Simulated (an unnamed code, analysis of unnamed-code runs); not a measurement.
## V_Li (0) in a 54-atom cell of LiBr (Fm-3m)

Aim: the structure, spin and electronic states of V_Li in LiBr (Fm-3m) with charge 0. The model is a cell of 54 host atoms with 1 Li taken out.

Method: plane-wave PAW DFT, PBE; relaxation and single points of a defect supercell, in the unnamed code.

## Step 1: Set-up

The cell holds 53 atoms: 26 Li and 27 Br. Its edges and angles: a = 11.686 Å, b = 11.686 Å, c = 11.686 Å, α = 60.0°, β = 60.0°, γ = 60.0°. It derives from LiBr (space group Fm-3m). Nearest the centre at fractional (0.667, 0.667, 0.333): Br28 at 2.75 Å, Br32 at 2.75 Å, Br44 at 2.75 Å, Br34 at 2.75 Å, Br46 at 2.75 Å, Br50 at 2.75 Å, Li35 at 3.90 Å, Li47 at 3.90 Å.

As a file:

```xyz
53
Lattice="0.0000 8.2633 8.2633 8.2633 0.0000 8.2633 8.2633 8.2633 0.0000" Properties=species:S:1:pos:R:3 pbc="T T T"
Li    0.0000    0.0000    0.0000
Br    2.7544    2.7544    2.7544
Li    2.7544    2.7544    0.0000
Br    5.5089    5.5089    2.7544
Li    5.5089    5.5089    0.0000
Br    8.2633    8.2633    2.7544
Li    2.7544    0.0000    2.7544
Br    5.5089    2.7544    5.5089
Li    5.5089    2.7544    2.7544
Br    8.2633    5.5089    5.5089
Li    8.2633    5.5089    2.7544
Br   11.0178    8.2633    5.5089
Li    5.5089    0.0000    5.5089
Br    8.2633    2.7544    8.2633
Li    8.2633    2.7544    5.5089
Br   11.0178    5.5089    8.2633
Li   11.0178    5.5089    5.5089
Br   13.7722    8.2633    8.2633
Li    0.0000    2.7544    2.7544
Br    2.7544    5.5089    5.5089
Li    2.7544    5.5089    2.7544
Br    5.5089    8.2633    5.5089
Li    5.5089    8.2633    2.7544
Br    8.2633   11.0178    5.5089
Li    2.7544    2.7544    5.5089
Br    5.5089    5.5089    8.2633
Li    5.5089    5.5089    5.5089
Br    8.2633    8.2633    8.2633
Li    8.2633    8.2633    5.5089
Br   11.0178   11.0178    8.2633
Li    5.5089    2.7544    8.2633
Br    8.2633    5.5089   11.0178
Li    8.2633    5.5089    8.2633
Br   11.0178    8.2633   11.0178
Li   11.0178    8.2633    8.2633
Br   13.7722   11.0178   11.0178
Li    0.0000    5.5089    5.5089
Br    2.7544    8.2633    8.2633
Li    2.7544    8.2633    5.5089
Br    5.5089   11.0178    8.2633
Li    5.5089   11.0178    5.5089
Br    8.2633   13.7722    8.2633
Li    2.7544    5.5089    8.2633
Br    5.5089    8.2633   11.0178
Li    5.5089    8.2633    8.2633
Br    8.2633   11.0178   11.0178
Li    8.2633   11.0178    8.2633
Br   11.0178   13.7722   11.0178
Li    5.5089    5.5089   11.0178
Br    8.2633    8.2633   13.7722
Br   11.0178   11.0178   13.7722
Li   11.0178   11.0178   11.0178
Br   13.7722   13.7722   13.7722
```

The host's dielectric constants go in as inputs: 3.56 for the electrons alone, 12.63 with the ions, from a response run on this crystal (DFPT, PBEsol) at that run's own cell.

The cell's shortest repeat is 11.7 Å.

Spin is on, and the cell's moment is fixed at 1 μB.

## Step 2: Relaxation, PBE

Random displacements of about 0.05 Å break the site symmetry at the start, so that the relaxation can reach a distorted minimum if there is one. Forces are taken at the zone centre alone. The electron count is odd, so at least one spin is unpaired; this run locks the moment at 1 μB.

q0_M1.relax_smeared/input.yaml

```yaml
crystal:
  lattice:
    - [0.0, 2.75444022, 2.75444022]
    - [2.75444022, 0.0, 2.75444022]
    - [2.75444022, 2.75444022, 0.0]
  atoms:
    - { symbol: Li, position: [0.0, 0.0, 0.0] }
    - { symbol: Br, position: [0.5, 0.5, 0.5] }
  supercell: [3, 3, 3]
  defects: [{ vacancy: 50 }]
basis:
  ecutwfc: 420
  xc_grid: 2
hamiltonian:
  xc: pbe
kpoints:
  mp_grid: { grid: [1, 1, 1] }
magnetization:
  spin_polarized: true
  initial_magnetization: 1
  spin_locking: { lock_magnetization: hard }
scf:
  occupations: { method: fermi_dirac, width: 0.01 }
  max_iter: 80
output:
  forces: true
  charged_corrections: { epsilon: 3.56, static_epsilon: 12.63 }
relax:
  f_tol: 0.01
  max_steps: 80
  random_displacement: { amplitude: 0.05, seed: 3511 }
checkpoint:
  write: "../q0_M1.relax_smeared.run"
  compress: false
  write_wavefunctions: true
  write_every: 100000
```

On the command line:

```console
$ dft run input.yaml --threads 4 --pin off --max-ram 7536MiB --backend cpu --events-out ev --progress --plain --runs-dir out
```

Numbers of over 12 decimals in the logs are rounded to 6 here.

Log:

```text
[... repeated set-up lines and file paths are left out, and long positions are rounded to six places ...]
Engine: dft, aarch64-unknown-linux-gnu
Pseudopotentials: kind: paw
Pseudopotential: Li, paw, valence charge 3, recommended cutoff 420 eV (normal), Li.paw
Pseudopotential: Br, paw, valence charge 7, recommended cutoff 420 eV (normal), Br.paw
Functional definition: PBE
  parameter kappa = 0.804
  parameter beta = 0.066725
  exchange = pbe_x(kappa = kappa, mu = beta*pi^2/3)
  correlation = pbe_c(beta = beta)
Crystal: 53 atoms, lattice volume = 1128.480 Å³
Basis set: ecut = 420 eV, 22123 PW (Γ), exchange–correlation on 160×160×160 points (8 copies of the dense FFT grid, shifted against one another)
Bands: 187, of which v1, the nominal top of the filled ones, is band 134 counted from 1 (133 counted from 0)
Symmetry: 1 space group operations
k-points: 1
Non-local potential: Li, projectors of the file, l = 0: 3, l = 1: 2, l = 2: 1
Non-local potential: Br, projectors of the file, l = 0: 2, l = 1: 2, l = 2: 2
PAW form: soft (Blöchl's): semilocal exchange-correlation on the pseudo side does not see the compensation charge
PAW one-centre angular grid: Li, 110 points (default); XC on 64 Gauss nodes
PAW one-centre angular grid: Br, 110 points (default); XC on 64 Gauss nodes
Initial density: superposition of atomic densities (chi_scale 0.1, normalization cell, long waves kept (reshape's long-wave potential 0.14 eV rms))
Starting moments: Σ|m| = 1 μB on 53 of 53 sites
Initial wavefunctions: pseudopotential atomic-orbital guess
Functional: x = pbe(κ = 0.804, μ = 0.219515), c = pbe(β = 0.066725)
iter 1 solved again at ethr=2.33e-3 eV; its pass at ethr=3.10e-3 eV (dr2=6.22e0 eV) is discarded
SCF iter   1: F=—  HF=-80546.301883 eV  |F-HF|=—  |Δ(HF+E_count)|=         —  Δρ=1.32e-2 (↑1.00e-2 ↓1.32e-2)  dr2=6.24e0  dr2_m=7.59e-2  M=1.000 μB ∫|m|=1.016 μB  β_m=0.30  ethr=2.33e-3  ⟨swp⟩=17.0  Hψ=4082  notcnv=0  defer=3
preconditioner: auto → Resta (q_TF=auto, 2.146 Å⁻¹)  ε∞=3.1  [insulator: Δε(μ)=0.026 eV  Ē_g=11.254 eV  σ=0.010 eV  W_gap=0.57  n_scr=168 (ndim 8)  ℏωp=16.2 eV  f_vac=0.000  D(μ)=34.68/eV (n_scr^D=258)  ε∞_Penn≈3.1]
spin=Collinear: Resta preconditioning applied to the charge; magnetization (m = ρ↑ − ρ↓) channel mixes plain (no charge-response kernel on spin).
SCF iter   2: F=—  HF=-80545.654622 eV  |F-HF|=—  |Δ(HF+E_count)|=   6.47e-1  Δρ=9.78e-3 (↑7.36e-3 ↓9.78e-3)  dr2=3.37e0  dr2_m=4.81e-2  M=1.000 μB ∫|m|=1.020 μB  β_m=0.54  ethr=2.33e-3  ⟨swp⟩=2.0  Hψ=448  notcnv=0  defer=61
SCF iter   3: F=—  HF=-80545.365214 eV  |F-HF|=—  |Δ(HF+E_count)|=   2.89e-1  Δρ=7.59e-3 (↑3.76e-3 ↓7.59e-3)  dr2=2.19e0  dr2_m=9.51e-2  M=1.000 μB ∫|m|=1.064 μB  β_m=0.58  ethr=1.26e-3  ⟨swp⟩=3.0  Hψ=408  notcnv=0  defer=82
SCF iter   4: F=—  HF=-80545.228626 eV  |F-HF|=—  |Δ(HF+E_count)|=   1.37e-1  Δρ=5.09e-3 (↑9.23e-4 ↓5.09e-3)  dr2=8.96e-1  dr2_m=6.15e-2  M=1.000 μB ∫|m|=1.055 μB  β_m=0.53  ethr=8.21e-4  ⟨swp⟩=2.0  Hψ=450  notcnv=0  defer=88
SCF iter   5: F=—  HF=-80545.178758 eV  |F-HF|=—  |Δ(HF+E_count)|=   4.99e-2  Δρ=3.44e-3 (↑7.43e-4 ↓3.44e-3)  dr2=4.74e-1  dr2_m=2.83e-2  M=1.000 μB ∫|m|=1.048 μB  β_m=0.61  ethr=3.36e-4  ⟨swp⟩=1.5  Hψ=299  notcnv=0  defer=88
SCF iter   6: F=—  HF=-80545.159104 eV  |F-HF|=—  |Δ(HF+E_count)|=   1.97e-2  Δρ=2.84e-3 (↑4.39e-4 ↓2.84e-3)  dr2=3.01e-1  dr2_m=2.02e-2  M=1.000 μB ∫|m|=1.038 μB  β_m=0.54  ethr=1.78e-4  ⟨swp⟩=3.0  Hψ=419  notcnv=0  defer=88
SCF iter   7: F=—  HF=-80545.166582 eV  |F-HF|=—  |Δ(HF+E_count)|=   7.48e-3  Δρ=3.49e-3 (↑3.27e-4 ↓3.49e-3)  dr2=4.59e-1  dr2_m=3.00e-2  M=1.000 μB ∫|m|=1.046 μB  β_m=0.39  ethr=1.13e-4  ⟨swp⟩=2.0  Hψ=367  notcnv=0  defer=88
SCF iter   8: F=—  HF=-80545.149357 eV  |F-HF|=—  |Δ(HF+E_count)|=   1.72e-2  Δρ=1.05e-3 (↑2.28e-4 ↓1.05e-3)  dr2=3.40e-2  dr2_m=2.55e-3  M=1.000 μB ∫|m|=1.028 μB  β_m=0.50  ethr=1.13e-4  ⟨swp⟩=1.0  Hψ=286  notcnv=0  defer=88
SCF iter   9: F=—  HF=-80545.148724 eV  |F-HF|=—  |Δ(HF+E_count)|=   6.33e-4  Δρ=5.28e-4 (↑1.28e-4 ↓5.28e-4)  dr2=9.77e-3  dr2_m=7.49e-4  M=1.000 μB ∫|m|=1.028 μB  β_m=0.58  ethr=1.27e-5  ⟨swp⟩=2.0  Hψ=309  notcnv=0  defer=88
SCF iter  10: F=—  HF=-80545.149599 eV  |F-HF|=—  |Δ(HF+E_count)|=   8.75e-4  Δρ=5.46e-4 (↑6.11e-5 ↓5.46e-4)  dr2=1.12e-2  dr2_m=7.23e-4  M=1.000 μB ∫|m|=1.028 μB  β_m=0.48  ethr=3.66e-6  ⟨swp⟩=2.5  Hψ=436  notcnv=0  defer=88
SCF iter  11: F=—  HF=-80545.149238 eV  |F-HF|=—  |Δ(HF+E_count)|=   3.61e-4  Δρ=2.28e-4 (↑3.65e-5 ↓2.28e-4)  dr2=1.69e-3  dr2_m=1.24e-4  M=1.000 μB ∫|m|=1.028 μB  β_m=0.49  ethr=3.66e-6  ⟨swp⟩=1.0  Hψ=286  notcnv=0  defer=88
SCF iter  12: F=—  HF=-80545.150090 eV  |F-HF|=—  |Δ(HF+E_count)|=   8.52e-4  Δρ=1.41e-4 (↑2.30e-5 ↓1.41e-4)  dr2=6.66e-4  dr2_m=4.80e-5  M=1.000 μB ∫|m|=1.028 μB  β_m=0.47  ethr=6.31e-7  ⟨swp⟩=1.5  Hψ=375  notcnv=0  defer=88
SCF iter  13: F=—  HF=-80545.150081 eV  |F-HF|=—  |Δ(HF+E_count)|=   9.36e-6  Δρ=5.67e-5 (↑1.08e-5 ↓5.67e-5)  dr2=8.39e-5  dr2_m=7.88e-6  M=1.000 μB ∫|m|=1.028 μB  β_m=0.64  ethr=2.50e-7  ⟨swp⟩=1.0  Hψ=286  notcnv=0  defer=88
SCF iter  14: F=—  HF=-80545.150082 eV  |F-HF|=—  |Δ(HF+E_count)|=   1.41e-6  Δρ=1.63e-5 (↑3.45e-6 ↓1.63e-5)  dr2=9.26e-6  dr2_m=6.89e-7  M=1.000 μB ∫|m|=1.028 μB  β_m=0.58  ethr=3.14e-8  ⟨swp⟩=2.0  Hψ=371  notcnv=0  defer=88
SCF iter  15: F=—  HF=-80545.150083 eV  |F-HF|=—  |Δ(HF+E_count)|=   3.22e-7  Δρ=1.78e-5 (↑2.06e-6 ↓1.78e-5)  dr2=9.55e-6  dr2_m=8.36e-7  M=1.000 μB ∫|m|=1.028 μB  β_m=0.42  ethr=3.47e-9  ⟨swp⟩=2.0  Hψ=337  notcnv=0  defer=88
SCF iter  16: F=-80545.150081 eV  HF=-80545.150082 eV  |F-HF|=8.79e-7  |Δ(HF+E_count)|=   2.87e-7  Δρ=5.42e-6 (↑1.61e-6 ↓5.42e-6)  dr2=1.14e-6  dr2_m=8.04e-8  M=1.000 μB ∫|m|=1.028 μB  ethr=9.36e-10  ⟨swp⟩=2.5  Hψ=858  notcnv=0
SCF 1 converged in 16 iterations: F = -80545.150081 eV  dr2 = 1.14e-6
  greatest PAW one-centre occupation: 1.000 electrons in one spin orbital (limit 2), on the Li atom at site 0 (counted from 0), in its partial waves of l = 0
relax step   1: F+E_penalty+E_count = -80545.15008148 eV  Δ(F+E_penalty+E_count) = +0.000e0 eV  max|allowed force component| = 3.325e-1 eV/Å  Δτ_max = 0.0000 Å  (16 SCF iters, dr2 threshold 2.50e-6 eV, accepted)
[... the SCF cycles and remarks between the steps are left out from here to the last step ...]
relax step   2: F+E_penalty+E_count = -80545.33276163 eV  Δ(F+E_penalty+E_count) = -1.827e-1 eV  max|allowed force component| = 1.616e-1 eV/Å  Δτ_max = 0.1969 Å  (9 SCF iters, dr2 threshold 6.91e-6 eV, accepted)
relax step   3: F+E_penalty+E_count = -80545.37434241 eV  Δ(F+E_penalty+E_count) = -4.158e-2 eV  max|allowed force component| = 8.924e-3 eV/Å  Δτ_max = 0.0723 Å  (8 SCF iters, dr2 threshold 1.63e-6 eV, accepted)
iter 1 solved again at ethr=5.11e-10 eV; its pass at ethr=3.10e-3 eV (dr2=1.36e-6 eV) is discarded
SCF iter   1: F=—  HF=-80545.374342 eV  |F-HF|=—  |Δ(HF+E_count)|=         —  Δρ=6.15e-6 (↑3.35e-6 ↓6.15e-6)  dr2=1.36e-6  dr2_m=5.60e-8  M=1.000 μB ∫|m|=1.025 μB  β_m=0.30  ethr=5.11e-10  ⟨swp⟩=1.0  Hψ=1046  notcnv=0  defer=88
SCF iter   2: F=—  HF=-80545.374343 eV  |F-HF|=—  |Δ(HF+E_count)|=   1.85e-7  Δρ=3.21e-6 (↑2.52e-6 ↓3.21e-6)  dr2=3.62e-7  dr2_m=6.90e-9  M=1.000 μB ∫|m|=1.025 μB  β_m=0.36  ethr=5.11e-10  ⟨swp⟩=1.0  Hψ=286  notcnv=0  defer=88
SCF iter   3: F=—  HF=-80545.374343 eV  |F-HF|=—  |Δ(HF+E_count)|=   2.02e-7  Δρ=2.12e-6 (↑1.83e-6 ↓2.12e-6)  dr2=1.74e-7  dr2_m=1.69e-9  M=1.000 μB ∫|m|=1.025 μB  β_m=0.63  ethr=3.75e-11  ⟨swp⟩=3.5  Hψ=809  notcnv=0
SCF iter   4: F=-80545.374343 eV  HF=-80545.374343 eV  |F-HF|=4.53e-9  |Δ(HF+E_count)|=   2.55e-7  Δρ=1.00e-6 (↑5.07e-7 ↓1.00e-6)  dr2=4.30e-8  dr2_m=1.68e-9  M=1.000 μB ∫|m|=1.025 μB  ethr=3.75e-11  ⟨swp⟩=4.0  Hψ=824  notcnv=0
SCF 4 converged in 4 iterations: F = -80545.374343 eV  dr2 = 4.30e-8
relax step   4: F+E_penalty+E_count = -80545.37434314 eV  Δ(F+E_penalty+E_count) = -7.344e-7 eV  max|allowed force component| = 8.936e-3 eV/Å  Δτ_max = 0.0000 Å  (4 SCF iters, accepted)
NSCF: frozen V_eff on 1 k-points
the band table was solved once a step of the walk had ended and its energy, with any forces and stress, was formed, with the checks that follow a solve (2235 applications of the Hamiltonian). They found nothing against the state; [...]
SCF converged after 4 iterations
Magnetization: 1.0000 μB (134.0000 up, 133.0000 down)
Absolute magnetization: 1.0214 μB (∫|ρ↑−ρ↓|, with the PAW one-centre terms)
Spin contamination: 0.0001 ħ² per cell (⟨S²⟩ above its minimum at these occupations)
Per-site moments (μB) at R_I (Å): [(0.00080937, 1.089946), (0.025422, 1.131325), (0.000427645, 1.129756), [... 50 left out ...]
Free energy (F): -80545.374343 eV
Harris-Foulkes:  -80545.374343 eV  (|F-HF|=4.53e-9)
Internal energy: -80545.355197 eV  (E = F + TS)
E sigma→0 (E₀):  -80545.364770 eV
Entropy (-TS):   -0.019146 eV (-0.361 meV/atom)
Fermi energy:    1.992627 (↑ 4.424355, ↓ 1.992627) eV
--- Per-component energies (eV) ---
  E_band       = -2700.036488
  E_kinetic    = 4187.350928
  E_local      = -8485.030145  (includes V_loc(G=0)·N_el)
  E_nonlocal   = 1035.152969
  E_hartree    = 2193.599301
  E_xc         = -7440.238655
  E_vxc        = -3180.745648  (∫ρ·V_xc dr)
  E_paw        = -61204.276390  (= ΣΔE_a)
  E_vpaw       = -643.962934  (= ΣTr[D̂ρ^β])
  E_aug_tail   = 0.000106  (compensation charges beyond the density's cutoff)
  E_ewald      = -10831.913311
  E_smearing   = -0.019146  (= −TS)
  E_closure    = -0.000000  (closes the sum)
  Σ components = -80545.374343   (vs F -80545.374343, Δ=0.00e0)
--- Forces (eV/Å), atoms counted from 1 ---
  atom   1  Li     0.00196998    -0.00101302     0.00321721
  atom   2  Br     0.00181699    -0.00089758    -0.00129897
  [... 10 atoms left out ...]
  atom  13  Li    -0.00195331     0.00480681     0.00083910
  [... 1 atom left out ...]
  atom  15  Li     0.00363544     0.00153575    -0.00378506
  [... 12 atoms left out ...]
  atom  28  Br    -0.00434466     0.00051388    -0.00822422
  [... 3 atoms left out ...]
  atom  32  Br     0.00295261    -0.00462119    -0.00294663
  [... 1 atom left out ...]
  atom  34  Br     0.00346211     0.00273238     0.00067455
  [... 2 atoms left out ...]
  atom  37  Li     0.00341375    -0.00492483     0.00161085
  [... 1 atom left out ...]
  atom  39  Li     0.00094679    -0.00164690    -0.00386615
  [... 4 atoms left out ...]
  atom  44  Br    -0.00287058    -0.00153918     0.00064252
  [... 1 atom left out ...]
  atom  46  Br     0.00511854     0.00384168    -0.00012675
  [... 3 atoms left out ...]
  atom  50  Br    -0.00384881     0.00207866     0.00693353
  [... 3 atoms left out ...]
  max |Σ_I F_I| component: 2.57e-5 eV/Å
--- Band table (eV) ---
  k-point 0 ↑: bands = ["-42.5918", "-42.5899", "-42.5859", "-42.5854", [... 179 left out ...] "11.1869", "11.1894", "11.1905", "11.2515"]
  k-point 0 ↓: bands = ["-42.5919", "-42.5900", "-42.5859", "-42.5855", [... 179 left out ...] "11.1980", "11.2006", "11.2017", "11.2640"]
--- Relaxed structure (4 steps of the walk, 4 accepted, 0 SCFs on fresh bases) ---
  F+E_penalty+E_count = -80545.37434314 eV   max|allowed force component| = 8.936e-3 eV/Å
  atoms:
    - { symbol: Li, position: [-0.000980, -0.001393, 0.001185] }
    - { symbol: Br, position: [0.166442, 0.166529, 0.168164] }
    [... 10 atoms left out ...]
    - { symbol: Li, position: [-0.006574, 0.667136, 0.006394] }
    [... 1 atom left out ...]
    - { symbol: Li, position: [-0.005755, 0.667140, 0.333126] }
    [... 12 atoms left out ...]
    - { symbol: Br, position: [0.494180, 0.494921, 0.506049] }
    [... 3 atoms left out ...]
    - { symbol: Br, position: [0.494526, 0.838871, 0.161546] }
    [... 1 atom left out ...]
    - { symbol: Br, position: [0.494388, 0.839266, 0.505867] }
    [... 2 atoms left out ...]
    - { symbol: Li, position: [0.666970, -0.006656, 0.006991] }
    [... 1 atom left out ...]
    - { symbol: Li, position: [0.667175, -0.005695, 0.333497] }
    [... 4 atoms left out ...]
    - { symbol: Br, position: [0.838840, 0.494424, 0.161607] }
    [... 1 atom left out ...]
    - { symbol: Br, position: [0.838887, 0.494689, 0.505755] }
    [... 3 atoms left out ...]
    - { symbol: Br, position: [0.838655, 0.839212, 0.161505] }
    [... 3 atoms left out ...]
```

Elapsed: 42 s, on 4 threads of Arm Neoverse V2, shared host; peak memory 1.6 GiB.

The steps of the relaxation:

```
step  energy less that of the first step (eV)  largest force component (eV/Å)
   1                                   0.0000                          0.3325
   2                                  -0.1827                          0.1616
   3                                  -0.2243                          0.0089
   4                                  -0.2243                          0.0089
```

The atoms that moved most (Å, from the sites as typed, ahead of the random displacement, the mean shift of all atoms taken out):

| atom | dx | dy | dz | length |
| --- | --- | --- | --- | --- |
| Br50 | 0.002 | -0.002 | 0.093 | 0.093 |
| Br34 | 0.093 | -0.001 | 0.003 | 0.093 |
| Br44 | -0.092 | 0.001 | 0.000 | 0.092 |
| Br46 | -0.001 | 0.091 | 0.003 | 0.091 |
| Br32 | -0.001 | -0.090 | 0.001 | 0.090 |
| Br28 | 0.004 | -0.001 | -0.089 | 0.089 |
| Li37 | -0.002 | 0.057 | -0.052 | 0.077 |
| Li21 | -0.049 | 0.056 | 0.002 | 0.074 |

The largest force component ends at 0.0089 eV/Å, within the tolerance of 0.01 eV/Å. The energy fell by 0.22 eV, counted from the randomly displaced start.

Neighbours of the ideal centre at the end:

```
atom  distance (Å)
Br32         2.842
Br44         2.842
Br28         2.845
Br50         2.847
Br46         2.848
Br34         2.852
Li37         3.816
Li13         3.820
Li49         3.821
Li21         3.822
 Li9         3.823
Li47         3.824
Li35         3.827
Li15         3.830
Li52         3.832
Li45         3.832
```

(Part 1 of 2 ends here.)

[Logs are printed without paths, hosts, clocks, repeated set-up lines and the standing remarks that a program may print on its own settings, such as how far it seeks lower states.]

[Hosts, paths, dates, database ids (printed as entryN), source tags and the programs' standing remarks are cut or masked in the printed files.]

[A defect's name tells the site on which it was built; relaxed atoms can leave that site.]

[For some hosts the program warned that the k-mesh of the response run may be too coarse for force constants and the static dielectric constant; such warnings are not shown here.]
